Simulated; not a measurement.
# CdF2 (Fm-3m): phonon inputs changed, part 3 of 3

Wanted: the effect of changed and faulty phonon settings on CdF2 (Fm-3m).

DFT LDA, scalar-relativistic, plane waves, PAW.

So far, highest frequency on the path or at a solved wavevector (cm⁻¹): 414 in steps 3, 5 and 6.

### Step 7. Test: cold smearing 0.2 eV

The change under test: cold smearing 0.2 eV. Smearing changes how the states near the Fermi level or the gap screen a displacement. Against the base run the input also has a 2×2×2 q mesh and no typed dielectric and Born tensors.

File input.yaml:

```yaml
crystal:
  lattice:
    - [0.0, 2.6487099343, 2.6487099343]
    - [2.6487099343, 0.0, 2.6487099343]
    - [2.6487099343, 2.6487099343, 0.0]
  atoms:
    - { symbol: Cd, position: [0.0, 0.0, 0.0] }
    - { symbol: F, position: [0.25, 0.25, 0.25] }
    - { symbol: F, position: [0.75, 0.75, 0.75] }
kpoints:
  mp_grid: { grid: [8, 8, 8] }
hamiltonian:
  xc: lda
scf:
  occupations: { method: cold, width: 0.2 }
output:
  eigenvalues: true
phonons:
  method: dfpt
  qmesh: [2, 2, 2]
  temperatures: { t_max: 1000, t_step: 50 }
  qpath:
    path:
      - [[0.0, 0.0, 0.0], [0.5, 0.0, 0.5], [0.625, 0.25, 0.625]]
      - [[0.375, 0.375, 0.75], [0.0, 0.0, 0.0], [0.5, 0.5, 0.5], [0.5, 0.25, 0.75], [0.5, 0.0, 0.5]]
    npoints: 10
```

Run with:

```sh
> dft run input.yaml --threads 4 --pin off --max-ram 7168MiB --backend cpu --events-out ev --progress --plain --runs-dir out
```

Numbers of over 12 decimals in the logs are rounded to 6 here.

The log of the run:

```text
[...]
Crystal: 3 atoms, lattice volume = 37.165 Å³
Basis set: ecut = 420 eV, 725 PW (Γ), exchange–correlation on 54×54×54 points (8 copies of the dense FFT grid, shifted against one another)
Bands: 21, of which v1, the nominal top of the filled ones, is band 17 counted from 1 (16 counted from 0)
Symmetry: 48 space group operations
k-points: 29 of 512
[...]
SCF iter   1: F=—  HF=-9706.395907 eV  |F-HF|=—  |Δ(HF+E_count)|=         —  Δρ=2.36e-2  dr2=1.45e-1  ethr=1.77e-3  ⟨swp⟩=4.1  Hψ=2311  notcnv=0
[...]
SCF iter   7: F=-9706.351559 eV  HF=-9706.351559 eV  |F-HF|=3.64e-12  |Δ(HF+E_count)|=  3.58e-10  S|Δr|=    0.00e0  Δρ=2.24e-7  dr2=8.31e-12  ethr=1.00e-12  ⟨swp⟩=4.6  Hψ=3081  notcnv=0
SCF 1 converged in 7 iterations: F = -9706.351559 eV  dr2 = 8.31e-12
[...]
SCF iter   3: F=-9706.351559 eV  HF=-9706.351559 eV  |F-HF|=1.82e-12  |Δ(HF+E_count)|=    0.00e0  S|Δr|=    0.00e0  Δρ=9.47e-8  dr2=1.21e-12  ethr=1.00e-12  ⟨swp⟩=1.0  Hψ=1334  notcnv=0
SCF 2 converged in 3 iterations: F = -9706.351559 eV  dr2 = 1.21e-12
k-points: 59 of 512 (irreducible under 8 space group operations, time reversal used)
[...]
SCF iter   3: F=-9706.351559 eV  HF=-9706.351559 eV  |F-HF|=0.00e0  |Δ(HF+E_count)|=  3.64e-12  Δρ=8.86e-8  dr2=1.22e-12  ethr=1.00e-12  ⟨swp⟩=1.0  Hψ=2714  notcnv=0
SCF 3 converged in 3 iterations: F = -9706.351559 eV  dr2 = 1.22e-12
[...]
SCF converged after 7 iterations
Stability not checked: this state was not tested for a lower state beside it, because cold or Methfessel-Paxton smearing, or corrected tetrahedra, fill the levels in a way that the test cannot read (fill_not_monotonic; see scf.lower_state_search)
Free energy (F): -9706.351559 eV
[...]
Internal energy: -9706.351559 eV  (E = F + TS)
E sigma→0 (E₀):  -9706.351559 eV
Fermi energy:    8.458645 eV
Step filling:    the computed levels leave a gap of 2.9924 eV = 15.0 smearing widths at the electron count; against every level under it full and every level over it empty, smearing changes F+E_penalty+E_count by -8.04e-28 meV and its σ→0 estimate by -1.85e-25 meV
[...]
--- Band table (eV; the first three rows and the last of 29) ---
  k-point 0: bands = [... 13 lower, 5.6546, 6.4038, 6.4038, 6.4038, 9.8021, 19.3470, 19.3470, 19.3470]
  k-point 1: bands = [... 13 lower, 5.5612, 6.2497, 6.3949, 6.3949, 10.4165, 18.6201, 19.6036, 19.6036]
  k-point 2: bands = [... 13 lower, 5.2695, 5.6410, 6.4087, 6.4087, 11.7833, 17.4427, 20.2719, 20.2719]
  k-point 28: bands = [... 13 lower, 5.1451, 5.1451, 6.0643, 6.8097, 15.0468, 18.0058, 18.5627, 18.5627]
[...]
ASR residual: 5.187e-5 → 0.000e0 eV/Å²; symmetrization residual: 5.540e-7 eV/Å²
  ASR residual per site (eV/Å²): 5.10e-5 5.19e-5 5.19e-5
  Γ frequencies (cm⁻¹): 0.00 0.00 0.00 236.95 236.95 236.95 318.77 318.77 318.77
[...]
ε∞ (high-frequency dielectric tensor):
        2.934090    -0.000000     0.000000
        0.000000     2.934090    -0.000000
        0.000000     0.000000     2.934090
[...]
Born effective charges Z* (e; rows j = field, columns β = displacement):
    site 0:
         2.45859   -0.00000    0.00000
         0.00000    2.45859    0.00000
         0.00000   -0.00000    2.45859
    site 1:
        -1.22929    0.00000    0.00000
        -0.00000   -1.22929   -0.00000
         0.00000    0.00000   -1.22929
    site 2:
        -1.22929    0.00000    0.00000
        -0.00000   -1.22929   -0.00000
         0.00000    0.00000   -1.22929
  Z* charge neutrality: 2.653e-5 e pre-enforcement
[...]
optical modes at Γ without the LO–TO term, one row a degenerate level:
      ω (cm⁻¹)  modes    IR ((D/Å)²/amu)
        236.95      3            14.7321
        318.77      3             0.0000
  optical modes at Γ + LO–TO along q̂ = [1.0000, 0.0000, 0.0000]:
      ω (cm⁻¹)  modes    IR ((D/Å)²/amu)
        236.95      2             9.8214
        318.77      3             0.0000
        390.12      1             4.9107
  optical modes at Γ + LO–TO along q̂ = [0.0000, 1.0000, 0.0000]:
      ω (cm⁻¹)  modes    IR ((D/Å)²/amu)
        236.95      2             9.8214
        318.77      3             0.0000
        390.12      1             4.9107
  optical modes at Γ + LO–TO along q̂ = [0.0000, 0.0000, 1.0000]:
      ω (cm⁻¹)  modes    IR ((D/Å)²/amu)
        236.95      2             9.8214
        318.77      3             0.0000
        390.12      1             4.9107
--- Phonons (arbitrary-q DFPT): 3 irreducible q on the 2×2×2 mesh ---
[...]
interpolated dispersion: 63 rows × 9 modes
[...]
```

Elapsed: 27 s, on 4 threads of Arm Neoverse V1, shared host; peak memory 0.6 GiB.

This step gave:

| Property | Result |
| --- | --- |
| miss of the charge sum rule | 2.65e-5 e |

Frequencies (cm⁻¹) solved at each irreducible wavevector; negative means imaginary. Frequencies by wavevector, by row:

```csv
q in reciprocal lattice units,star,mode 1,mode 2,mode 3,mode 4,mode 5,mode 6,mode 7,mode 8,mode 9
0 0 0,1,0,0,0,236.9,236.9,236.9,318.8,318.8,318.8
0 0 -0.5,4,88.3,88.3,186.8,266.2,266.2,298.7,298.7,307.1,361.2
0 -0.5 -0.5,3,110.8,110.8,117.1,156,156,199.4,365.9,365.9,413.6
```

Without the LO-TO term. Patterns of degenerate modes are one choice out of their space. The modes at Γ (shares of kinetic energy by element, %):

```csv
mode,frequency (cm⁻¹),symmetry,Cd %,F %
1,0.0,acoustic,75,25
2,0.0,acoustic,75,25
3,0.0,acoustic,75,25
4,236.9,T1u,25,75
5,236.9,T1u,25,75
6,236.9,T1u,25,75
7,318.8,T2g,0,100
8,318.8,T2g,0,100
9,318.8,T2g,0,100
```

With cold smearing 0.2 eV the modes at Γ move by less than 0.1 cm⁻¹. The gap is many times the width, so the smearing changes the occupations by next to nothing.

### Step 8. Outcome

| Property | Result |
| --- | --- |
| highest optical mode at the zone centre (no LO-TO term), base | 319 cm⁻¹ |
| lowest optical zone-centre mode, base | 237 cm⁻¹ |
| highest optical mode at the zone centre (no LO-TO term), Gaussian smearing 0.01 eV | 319 cm⁻¹ |
| lowest optical zone-centre mode, Gaussian smearing 0.01 eV | 237 cm⁻¹ |
| highest optical mode at the zone centre (no LO-TO term), response accuracy high | 319 cm⁻¹ |
| lowest optical zone-centre mode, response accuracy high | 237 cm⁻¹ |
| highest optical mode at the zone centre (no LO-TO term), cold smearing 0.2 eV | 319 cm⁻¹ |
| lowest optical zone-centre mode, cold smearing 0.2 eV | 237 cm⁻¹ |

Of the tests that ran, the largest move (1.1 cm⁻¹) comes with looser force threshold. With finite displacements and looser force threshold in place of linear response, the modes at Γ move by up to 1.1 cm⁻¹, and the result is not to be trusted. With Gaussian smearing 0.01 eV the modes at Γ move by less than 0.1 cm⁻¹. The gap is many times the width, so the smearing changes the occupations by next to nothing. With response accuracy high the modes at Γ move by less than 0.1 cm⁻¹. With cold smearing 0.2 eV the modes at Γ move by less than 0.1 cm⁻¹. The gap is many times the width, so the smearing changes the occupations by next to nothing. The program warns that the interpolation holds no quadrupole term, so branches close to Γ can be off in this crystal. These are harmonic frequencies at zero temperature: anharmonic shifts, linewidths and thermal expansion are left out.

[Logs are printed without paths, hosts, clocks, repeated set-up lines and the standing remarks that a program may print on its own settings, such as how far it seeks lower states.]

[Hosts, paths, dates, database ids (printed as entryN), source tags and the programs' standing remarks are cut or masked in the printed files.]
